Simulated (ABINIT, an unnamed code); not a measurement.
# Quasiparticle gap of NaF (Villiaumite) in ABINIT, part 2 of 3

Aim: the G0W0 gap of NaF (Villiaumite) on PBEsol, step by step.

ABINIT 10.8.3.22 (patched build); PBEsol and many-body steps on it, plane waves. Known limits of the many-body steps: not at the basis limit; coarse k mesh.

So far. Step 2 (Ground state): The gap is direct, at Γ.

**3. Bands along the symmetry lines**

Level of this step: DFT, PBEsol, plane waves, norm-conserving pseudopotentials (ABINIT).

Levels along a band path, at the cheap level, show where the edges lie and whether the meshes to come will hold them.

Contents of run.abi:

```
acell 3*1.0 Angstrom
rprim 
  -0.000000000000 2.320000000000 2.320000000000
  2.320000000000 -0.000000000000 2.320000000000
  2.320000000000 2.320000000000 -0.000000000000
ntypat 2
znucl 11 9
natom 2
typat 1 2
xred 
  0.000000000000 0.000000000000 0.000000000000
  0.500000000000 0.500000000000 0.500000000000
pp_dirpath "pseudos"
pseudos "Na.upf, F.upf"
ecut 38
iscf -2
irdden 1
kptopt 0
nkpt 50
kpt 
  0.00000000 0.00000000 0.00000000
  0.06250000 0.00000000 0.06250000
  0.12500000 0.00000000 0.12500000
  0.18750000 0.00000000 0.18750000
  0.25000000 0.00000000 0.25000000
  0.31250000 0.00000000 0.31250000
  0.37500000 0.00000000 0.37500000
  0.43750000 0.00000000 0.43750000
  0.50000000 0.00000000 0.50000000
  0.51562500 0.03125000 0.51562500
  0.53125000 0.06250000 0.53125000
  0.54687500 0.09375000 0.54687500
  0.56250000 0.12500000 0.56250000
  0.57812500 0.15625000 0.57812500
  0.59375000 0.18750000 0.59375000
  0.60937500 0.21875000 0.60937500
  0.62500000 0.25000000 0.62500000
  0.37500000 0.37500000 0.75000000
  0.32812500 0.32812500 0.65625000
  0.28125000 0.28125000 0.56250000
  0.23437500 0.23437500 0.46875000
  0.18750000 0.18750000 0.37500000
  0.14062500 0.14062500 0.28125000
  0.09375000 0.09375000 0.18750000
  0.04687500 0.04687500 0.09375000
  0.00000000 0.00000000 0.00000000
  0.06250000 0.06250000 0.06250000
  0.12500000 0.12500000 0.12500000
  0.18750000 0.18750000 0.18750000
  0.25000000 0.25000000 0.25000000
  0.31250000 0.31250000 0.31250000
  0.37500000 0.37500000 0.37500000
  0.43750000 0.43750000 0.43750000
  0.50000000 0.50000000 0.50000000
  0.50000000 0.46875000 0.53125000
  0.50000000 0.43750000 0.56250000
  0.50000000 0.40625000 0.59375000
  0.50000000 0.37500000 0.62500000
  0.50000000 0.34375000 0.65625000
  0.50000000 0.31250000 0.68750000
  0.50000000 0.28125000 0.71875000
  0.50000000 0.25000000 0.75000000
  0.50000000 0.21875000 0.71875000
  0.50000000 0.18750000 0.68750000
  0.50000000 0.15625000 0.65625000
  0.50000000 0.12500000 0.62500000
  0.50000000 0.09375000 0.59375000
  0.50000000 0.06250000 0.56250000
  0.50000000 0.03125000 0.53125000
  0.50000000 0.00000000 0.50000000
istwfk *1
nband 15
nbdbuf 2
tolwfr 1e-08
nstep 40
prtwf 0
prtvol 0
indata_prefix "in"
outdata_prefix "out"
tmpdata_prefix "tmp"
```

Command:

```
$ abinit run.abi > log
```

Numbers of over 12 decimals in the logs are rounded to 6 here.

Output:

```text
.Version 10.8.3.22 of ABINIT. v10.8.2 released Aug 2026.

 Symmetries : space group Fm -3 m (#225); Bravais cF (face-center cubic)
[... echo of the input left out ...]
== DATASET  1 ==================================================================
-   mpi_nproc: 1, omp_nthreads: -1 (-1 if OMP is not activated)

--- !DatasetInfo
iteration_state: {dtset: 1, }
dimensions: {natom: 2, nkpt: 50, mband: 15, nsppol: 1, nspinor: 1, nspden: 1, mpw: 1917, }
cutoff_energies: {ecut:  38.0, pawecutdg:  -1.0, }
electrons: {nelect:   1.60000000E+01, charge:   0.00000000E+00, occopt:   1.00000000E+00, tsmear:   1.00000000E-02, }

 Real(R)+Recip(G) space primitive vectors, cartesian coordinates (Bohr,Bohr^-1):
 R(1)=  0.0000000  4.3841646  4.3841646  G(1)= -0.1140468  0.1140468  0.1140468
 R(2)=  4.3841646  0.0000000  4.3841646  G(2)=  0.1140468 -0.1140468  0.1140468
 R(3)=  4.3841646  4.3841646  0.0000000  G(3)=  0.1140468  0.1140468 -0.1140468
 Unit cell volume ucvol=  1.6853517E+02 bohr^3
 Angles (23,13,12)=  6.00000000E+01  6.00000000E+01  6.00000000E+01 degrees

 getcut: wavevector=  0.0000  0.0000  0.0000  ngfft=  36  36  36
         ecut(hartree)=     38.000   => boxcut(ratio)=   2.09240

--- Pseudopotential description ------------------------------------------------
- Na Generated using ONCVPSP code by D. R. Hamann
- 11.00000   9.00000  180301                  znucl, zion, pspdat
12 -116133 1 -1 2016                          pspcod,pspxc,lmax,lloc,mmax
     nproj     2     2     0
  pspatm : epsatm=    9.32918808
         --- l  ekb(1:nproj) -->
             0    2.657905   -0.678300
             1   -6.761319   -2.404728
 pspatm: atomic psp has been read  and splines computed

- F Generated using ONCVPSP code by D. R. Hamann
-  9.00000   7.00000  180301                  znucl, zion, pspdat
12 -116133 2 -1 832                           pspcod,pspxc,lmax,lloc,mmax
     nproj     2     2     1
  pspatm : epsatm=    4.89824381
         --- l  ekb(1:nproj) -->
             0    6.506434    1.065875
[...]
2   -2.394754
 pspatm: atomic psp has been read  and splines computed

--------------------------------------------------------------------------------

================================================================================
 prteigrs : about to open file out_EIG
 Non-SCF case, kpt    1 (  0.00000  0.00000  0.00000), residuals and eigenvalues=
  7.19E-09  1.24E-09  1.47E-09  4.36E-09  7.57E-09  9.87E-10  7.36E-09  9.32E-09
  3.52E-09  5.08E-10  3.61E-09  8.49E-09  2.40E-09  3.65E-09  3.80E-08
 -1.7737E+00 -7.5210E-01 -7.4655E-01 -7.4655E-01 -7.4655E-01 -5.4556E-02
 -5.4556E-02 -5.4556E-02  1.7257E-01  6.4004E-01  6.4004E-01  6.4004E-01
[...]
Non-SCF case, kpt    2 (  0.06250  0.00000  0.06250), residuals and eigenvalues=
  3.82E-09  2.94E-09  1.89E-09  4.81E-09  1.90E-09  5.13E-09  1.75E-09  7.87E-10
[...]
2.24E-09  8.69E-09  3.18E-09  7.75E-09  4.12E-09  4.29E-09  2.60E-09  7.29E-09
  4.77E-09  2.44E-09  1.10E-09  7.22E-09  3.60E-09  2.87E-09  6.10E-09
[...]
Non-SCF case, kpt   49 (  0.50000  0.03125  0.53125), residuals and eigenvalues=
[...]
Non-SCF case, kpt   50 (  0.50000  0.00000  0.50000), residuals and eigenvalues=
[...]
-1.7730E+00 -7.5172E-01 -7.4850E-01 -7.4850E-01 -7.4300E-01 -1.0180E-01
 -6.9487E-02 -6.9487E-02  4.2184E-01  4.2876E-01  4.4297E-01  6.6616E-01
[...]
--- !ResultsGS
iteration_state: {dtset: 1, }
comment   : Summary of ground state results
lattice_vectors:
- [ -0.0000000,   4.3841646,   4.3841646, ]
- [  4.3841646,  -0.0000000,   4.3841646, ]
- [  4.3841646,   4.3841646,  -0.0000000, ]
lattice_lengths: [   6.20015,    6.20015,    6.20015, ]
lattice_angles: [ 60.000,  60.000,  60.000, ] # degrees, (23, 13, 12)
lattice_volume:   1.6853517E+02
convergence: {deltae:  0.000E+00, res2:  0.000E+00, residm:  9.992E-09, diffor:  0.000E+00, }
etotal    :  -7.03042563E+01
entropy   :   0.00000000E+00
fermie    :  -5.45562277E-02
cartesian_stress_tensor: null
pressure_GPa: null
xred      :
- [  0.0000E+00,   0.0000E+00,   0.0000E+00, Na]
- [  5.0000E-01,   5.0000E-01,   5.0000E-01,  F]
cartesian_forces: null
force_length_stats: {min: null, max: null, mean: null, }

 Integrated electronic density in atomic spheres:
 ------------------------------------------------
 Atom  Sphere_radius  Integrated_density
[...]
================================================================================

 ----iterations are completed or convergence reached----

 Mean square residual over all n,k,spin=   35.177E-10; max=  99.925E-10
 reduced coordinates (array xred) for    2 atoms
       0.000000000000      0.000000000000      0.000000000000
       0.500000000000      0.500000000000      0.500000000000

 cartesian coordinates (angstrom) at end:
    1      0.000000     0.000000     0.000000
    2      2.320000     2.320000     2.320000
 length scales=  1.889726125908  1.889726125908  1.889726125908 bohr
              =  1.000000000000  1.000000000000  1.000000000000 angstroms
 prteigrs : about to open file out_EIG
 Eigenvalues (hartree) for nkpt=  50  k points:
 kpt#   1, nband= 15, wtk=  1.00000, kpt=  0.0000  0.0000  0.0000 (reduced coord)
[...]
kpt#   2, nband= 15, wtk=  1.00000, kpt=  0.0625  0.0000  0.0625 (reduced coord)
[...]
kpt#   3, nband= 15, wtk=  1.00000, kpt=  0.1250  0.0000  0.1250 (reduced coord)
[...]
kpt#  49, nband= 15, wtk=  1.00000, kpt=  0.5000  0.0313  0.5313 (reduced coord)
  -1.77305   -0.75169   -0.75003   -0.74853   -0.74142   -0.10153   -0.06985   -0.06973
   0.42188    0.42866    0.44437    0.66195    0.66845    0.82830    1.00123
 kpt#  50, nband= 15, wtk=  1.00000, kpt=  0.5000  0.0000  0.5000 (reduced coord)
  -1.77305   -0.75172   -0.74850   -0.74850   -0.74300   -0.10180   -0.06949   -0.06949
   0.42184    0.42876    0.44297    0.66616    0.66616    0.82396    1.00144

== END DATASET(S) ==============================================================
================================================================================

 -outvars: echo values of variables after computation  --------
            nband          15
             nkpt          50
          spgroup         225
 [... the other variables as echoed above ...]

 Calculation completed.
```

This step gave:

```yaml
gap: 6.181 eV
k_of_the_valence_top: 0, 0, 0
k_of_the_conduction_bottom: 0, 0, 0
least_direct_gap: 6.181 eV
```

The gap is 6.181 eV, as in the run before at this level.

Electronic bands along the path, in eV, zero at the top of the highest filled band; v1 is the highest filled band, c1 the lowest empty one:

```
    point      v4     v3     v2     v1     c1     c2     c3     c4
        Γ  -18.83   0.00   0.00   0.00   6.18  18.90  18.90  18.90
  halfway  -18.38  -0.91  -0.21  -0.21   8.61  14.86  19.00  19.28
        X  -18.73  -1.29  -0.41  -0.41  12.96  13.15  13.54  19.61
  halfway  -18.55  -1.23  -0.54  -0.40  12.98  13.10  13.84  19.30
        U  -18.34  -1.07  -0.83  -0.37  12.67  13.05  14.64  19.28
jump to K  -18.34  -1.07  -0.83  -0.37  12.67  13.05  14.64  19.28
  halfway  -18.24  -1.02  -0.32  -0.16   8.81  14.56  18.13  20.85
        Γ  -18.83   0.00   0.00   0.00   6.18  18.90  18.90  18.90
  halfway  -18.29  -0.90  -0.13  -0.13   8.04  15.00  19.64  19.64
        L  -18.02  -1.59  -0.25  -0.25  10.62  12.33  19.98  19.98
  halfway  -18.16  -1.31  -0.58  -0.34  11.62  12.57  17.02  18.85
        W  -18.32  -0.88  -0.88  -0.57  13.04  13.04  15.13  16.77
  halfway  -18.46  -1.17  -0.55  -0.49  12.98  13.11  14.12  18.27
        X  -18.73  -1.29  -0.41  -0.41  12.96  13.15  13.54  19.61
```

The electronic bands as a text plot (rows in eV, shown from -8.0 to 12.2 only):

```
   11.8 |          ++      +                          ++
   10.9 |         +         ++                   +++++
   10.1 |                     ++                +
    9.2 |       ++                             +
    8.4 |     ++                +           +++
    7.6 |    +                   ++        +
    6.7 | +++                      +++  +++
    5.9 |+                            ++
    5.0 |
    4.2 |
    3.4 |
    2.5 |
    1.7 |
    0.8 |
    0.0 |***********************************************       **
   -0.9 |    ******** *************        ****      ***********
   -1.7 |            *                         ********         *
   -2.5 |
   -3.4 |
   -4.2 |
   -5.1 |
   -5.9 |
   -6.7 |
   -7.6 |
         Γ           X  U|K            Γ         L        W     X
```

**4. Empty states on the mesh, 4×4×4 mesh, 34 bands**

The sums over transitions need many empty states on a uniform mesh; this step solves for them.

Contents of run.abi:

```
acell 3*1.0 Angstrom
rprim 
  -0.000000000000 2.320000000000 2.320000000000
  2.320000000000 -0.000000000000 2.320000000000
  2.320000000000 2.320000000000 -0.000000000000
ntypat 2
znucl 11 9
natom 2
typat 1 2
xred 
  0.000000000000 0.000000000000 0.000000000000
  0.500000000000 0.500000000000 0.500000000000
pp_dirpath "pseudos"
pseudos "Na.upf, F.upf"
ecut 38
ngkpt 4 4 4
nshiftk 1
shiftk 0 0 0
kptopt 1
chksymbreak 0
iscf -2
irdden 1
istwfk *1
nband 34
nbdbuf 4
tolwfr 1e-09
nstep 60
prtvol 0
indata_prefix "in"
outdata_prefix "out"
tmpdata_prefix "tmp"
```

Command:

```
$ abinit run.abi > log
```

Output:

```text
.Version 10.8.3.22 of ABINIT. v10.8.2 released Aug 2026.

 Symmetries : space group Fm -3 m (#225); Bravais cF (face-center cubic)
[... echo of the input left out ...]
== DATASET  1 ==================================================================
-   mpi_nproc: 1, omp_nthreads: -1 (-1 if OMP is not activated)

--- !DatasetInfo
iteration_state: {dtset: 1, }
dimensions: {natom: 2, nkpt: 8, mband: 34, nsppol: 1, nspinor: 1, nspden: 1, mpw: 1917, }
cutoff_energies: {ecut:  38.0, pawecutdg:  -1.0, }
electrons: {nelect:   1.60000000E+01, charge:   0.00000000E+00, occopt:   1.00000000E+00, tsmear:   1.00000000E-02, }

 Real(R)+Recip(G) space primitive vectors, cartesian coordinates (Bohr,Bohr^-1):
 R(1)=  0.0000000  4.3841646  4.3841646  G(1)= -0.1140468  0.1140468  0.1140468
 R(2)=  4.3841646  0.0000000  4.3841646  G(2)=  0.1140468 -0.1140468  0.1140468
 R(3)=  4.3841646  4.3841646  0.0000000  G(3)=  0.1140468  0.1140468 -0.1140468
 Unit cell volume ucvol=  1.6853517E+02 bohr^3
 Angles (23,13,12)=  6.00000000E+01  6.00000000E+01  6.00000000E+01 degrees

 getcut: wavevector=  0.0000  0.0000  0.0000  ngfft=  36  36  36
         ecut(hartree)=     38.000   => boxcut(ratio)=   2.09240

--- Pseudopotential description ------------------------------------------------
- Na Generated using ONCVPSP code by D. R. Hamann
- 11.00000   9.00000  180301                  znucl, zion, pspdat
12 -116133 1 -1 2016                          pspcod,pspxc,lmax,lloc,mmax
     nproj     2     2     0
  pspatm : epsatm=    9.32918808
         --- l  ekb(1:nproj) -->
             0    2.657905   -0.678300
             1   -6.761319   -2.404728
 pspatm: atomic psp has been read  and splines computed

- F Generated using ONCVPSP code by D. R. Hamann
-  9.00000   7.00000  180301                  znucl, zion, pspdat
12 -116133 2 -1 832                           pspcod,pspxc,lmax,lloc,mmax
     nproj     2     2     1
  pspatm : epsatm=    4.89824381
         --- l  ekb(1:nproj) -->
             0    6.506434    1.065875
[...]
2   -2.394754
 pspatm: atomic psp has been read  and splines computed

--------------------------------------------------------------------------------

================================================================================
 prteigrs : about to open file out_EIG
 Non-SCF case, kpt    1 (  0.00000  0.00000  0.00000), residuals and eigenvalues=
  1.28E-10  5.70E-10  6.73E-11  2.81E-10  1.80E-10  1.12E-10  3.35E-10  1.37E-10
  2.43E-10  1.88E-10  5.12E-10  8.29E-10  7.38E-11  5.42E-11  6.10E-10  3.41E-10
  8.70E-10  4.32E-10  2.57E-10  6.13E-10  4.46E-10  2.19E-10  2.20E-10  6.99E-10
[...]
3.11E-06  3.95E-05
 -1.7737E+00 -7.5210E-01 -7.4655E-01 -7.4655E-01 -7.4655E-01 -5.4556E-02
 -5.4556E-02 -5.4556E-02  1.7257E-01  6.4004E-01  6.4004E-01  6.4004E-01
  7.3704E-01  8.2696E-01  8.2696E-01  9.2422E-01  9.2422E-01  9.2422E-01
  1.1819E+00  1.1819E+00  1.1819E+00  1.3719E+00  1.7140E+00  1.7140E+00
  1.7140E+00  1.7577E+00  1.8620E+00  1.8620E+00  1.8870E+00  1.8870E+00
  1.8870E+00  2.1964E+00  2.1964E+00  2.3214E+00
 prteigrs : prtvol=0 or 1, do not print more k-points.

--- !ResultsGS
iteration_state: {dtset: 1, }
comment   : Summary of ground state results
lattice_vectors:
- [ -0.0000000,   4.3841646,   4.3841646, ]
- [  4.3841646,  -0.0000000,   4.3841646, ]
- [  4.3841646,   4.3841646,  -0.0000000, ]
lattice_lengths: [   6.20015,    6.20015,    6.20015, ]
lattice_angles: [ 60.000,  60.000,  60.000, ] # degrees, (23, 13, 12)
lattice_volume:   1.6853517E+02
convergence: {deltae:  0.000E+00, res2:  0.000E+00, residm:  9.938E-10, diffor:  0.000E+00, }
etotal    :  -7.03042563E+01
entropy   :   0.00000000E+00
fermie    :  -5.45562277E-02
cartesian_stress_tensor: null
pressure_GPa: null
xred      :
- [  0.0000E+00,   0.0000E+00,   0.0000E+00, Na]
- [  5.0000E-01,   5.0000E-01,   5.0000E-01,  F]
cartesian_forces: null
force_length_stats: {min: null, max: null, mean: null, }

 Integrated electronic density in atomic spheres:
 ------------------------------------------------
 Atom  Sphere_radius  Integrated_density
[...]
================================================================================

 ----iterations are completed or convergence reached----

 Mean square residual over all n,k,spin=   36.124E-11; max=  99.380E-11
 reduced coordinates (array xred) for    2 atoms
       0.000000000000      0.000000000000      0.000000000000
       0.500000000000      0.500000000000      0.500000000000

 cartesian coordinates (angstrom) at end:
    1      0.000000     0.000000     0.000000
    2      2.320000     2.320000     2.320000
 length scales=  1.889726125908  1.889726125908  1.889726125908 bohr
              =  1.000000000000  1.000000000000  1.000000000000 angstroms
 prteigrs : about to open file out_EIG
 Eigenvalues (hartree) for nkpt=   8  k points:
 kpt#   1, nband= 34, wtk=  0.01563, kpt=  0.0000  0.0000  0.0000 (reduced coord)
[...]
0.92422    0.92422    1.18189    1.18189    1.18189    1.37193    1.71396    1.71396
   1.71396    1.75774    1.86203    1.86203    1.88699    1.88699    1.88699    2.19636
   2.19636    2.32144
 prteigrs : prtvol=0 or 1, do not print more k-points.

== END DATASET(S) ==============================================================
================================================================================

 -outvars: echo values of variables after computation  --------
            nband          34
             nkpt           8
          spgroup         225
 [... the other variables as echoed above ...]

 Calculation completed.
```

Numbers from this step:

- gap: 6.181 eV
- k of the valence top: 0, 0, 0
- k of the conduction bottom: 0, 0, 0
- least direct gap: 6.181 eV
- k points computed: 8
- lowest point of the top converged band, above the valence top: 50.4213 eV

On this mesh the gap is 6.181 eV.

**5. Screening, 4×4×4 mesh, 30 bands, screening to 119.7 eV**

The RPA dielectric matrix is built and inverted for each q.

This step: RPA screening on PBEsol, plane waves, norm-conserving pseudopotentials.

Changes to run.abi since step 4:

```diff
@@ -20,10 +20,11 @@
 chksymbreak 0
-iscf -2
-irdden 1
 istwfk *1
-nband 34
-nbdbuf 4
-tolwfr 1e-09
-nstep 60
-prtvol 0
+occopt 1
+irdwfk 1
+optdriver 3
+nband 30
+ecuteps 4.4
+inclvkb 2
+awtr 1
+symchi 1
 indata_prefix "in"
```

Command:

```
$ abinit run.abi > log
```

Output:

```text
.Version 10.8.3.22 of ABINIT. v10.8.2 released Aug 2026.

 Symmetries : space group Fm -3 m (#225); Bravais cF (face-center cubic)
[... echo of the input left out ...]
== DATASET  1 ==================================================================
-   mpi_nproc: 1, omp_nthreads: -1 (-1 if OMP is not activated)

--- !DatasetInfo
iteration_state: {dtset: 1, }
dimensions: {natom: 2, nkpt: 8, mband: 30, nsppol: 1, nspinor: 1, nspden: 1, mpw: 1917, }
cutoff_energies: {ecut:  38.0, pawecutdg:  -1.0, }
electrons: {nelect:   1.60000000E+01, charge:   0.00000000E+00, occopt:   1.00000000E+00, tsmear:   1.00000000E-02, }

 SCREENING: Calculation of the susceptibility and dielectric matrices

 Based on a program developped by R.W. Godby, V. Olevano, G. Onida, and L. Reining.
 Incorporated in ABINIT by V. Olevano, G.-M. Rignanese, and M. Torrent.
.Using double precision arithmetic ; gwpc =  8

[... cell and pseudopotentials left out ...]
--------------------------------------------------------------------------------

 ==== K-mesh for the wavefunctions ====
 Number of points in the irreducible wedge :     8
[... list of points left out ...]
 Together with 48 symmetry operations and time-reversal symmetry
 yields    64 points in the full Brillouin Zone.

 ==== Q-mesh for the screening function ====
 Number of points in the irreducible wedge :     8
[... list of points left out ...]
 Together with 48 symmetry operations and time-reversal symmetry
 yields    64 points in the full Brillouin Zone.

 setmesh: FFT mesh size selected  =    24x   24x   24
          total number of points  =        13824

 vcoul_init : cutoff-mode = AUXILIARY_FUNCTION
 q-points for optical limit:   1
     1)      0.000010    0.000020    0.000030

- screening: taking advantage of time-reversal symmetry
- Maximum band index for partially occupied states nbvw = 8
- Remaining bands to be divided among processors   nbcw = 22
- Number of bands treated by each node ~22

 Number of electrons calculated from density =   16.0000; Expected =   16.0000
 average of density, n =  0.094936
 r_s =    1.3599
 omega_plasma =   29.7215 [eV]

 calculating chi0 at frequencies [eV] :
  1    0.000000E+00    0.000000E+00
  2    0.000000E+00    2.972147E+01

--------------------------------------------------------------------------------
  q-point number  1        q = ( 0.000000, 0.000000, 0.000000) [r.l.u.]
--------------------------------------------------------------------------------
[... chi0 elements left out ...]
 For q-point:  0.000010 0.000020 0.000030
  dielectric constant =   1.8112
  dielectric constant without local fields =   1.8861

  Average fulfillment of the sum rule on Im[epsilon] for q-point    1 :     26.13  [%]
[... wings left out ...]
  q-point number  2        q = ( 0.250000, 0.000000, 0.000000) [r.l.u.]
--------------------------------------------------------------------------------
[... chi0 elements left out ...]
  Average fulfillment of the sum rule on Im[epsilon] for q-point    2 :     42.41  [%]

 [... 6 further q-points ...]
```

Numbers from this step:

```
ε∞ with local fields, on this mesh, along the program's q direction : 1.811
the same without local fields                                       : 1.886
plasma frequency                                                    : 29.72 eV
plane waves in the screening matrix                                 : 65
```

Local fields lower ε∞ by 4 %. On a Γ-centred mesh this coarse the value itself is usually too large, while a short band sum pulls it down.

(Part 2 of 3 ends here.)

[Paths, hosts, dates, memory and timing lines, banners, echoed tables and standing remarks are left out of the program output.]

[Logs are printed without paths, hosts, clocks, repeated set-up lines and the standing remarks that a program may print on its own settings, such as how far it seeks lower states.]

[Runs of the session that timed out or met a known fault of the program may be left out.]

[Hosts, paths, dates, database ids (printed as entryN), source tags and the programs' standing remarks are cut or masked in the printed files.]

[G0W0 gaps are taken among the corrected bands and points alone; a level outside them can change the order at an edge.]

[Where the unnamed code stands beside ABINIT at settings called matched, ABINIT's density can come from a denser mesh and the files from another edition; pairs whose starting gaps differed by over 0.03 eV were left out, so agreement reads better than it is.]
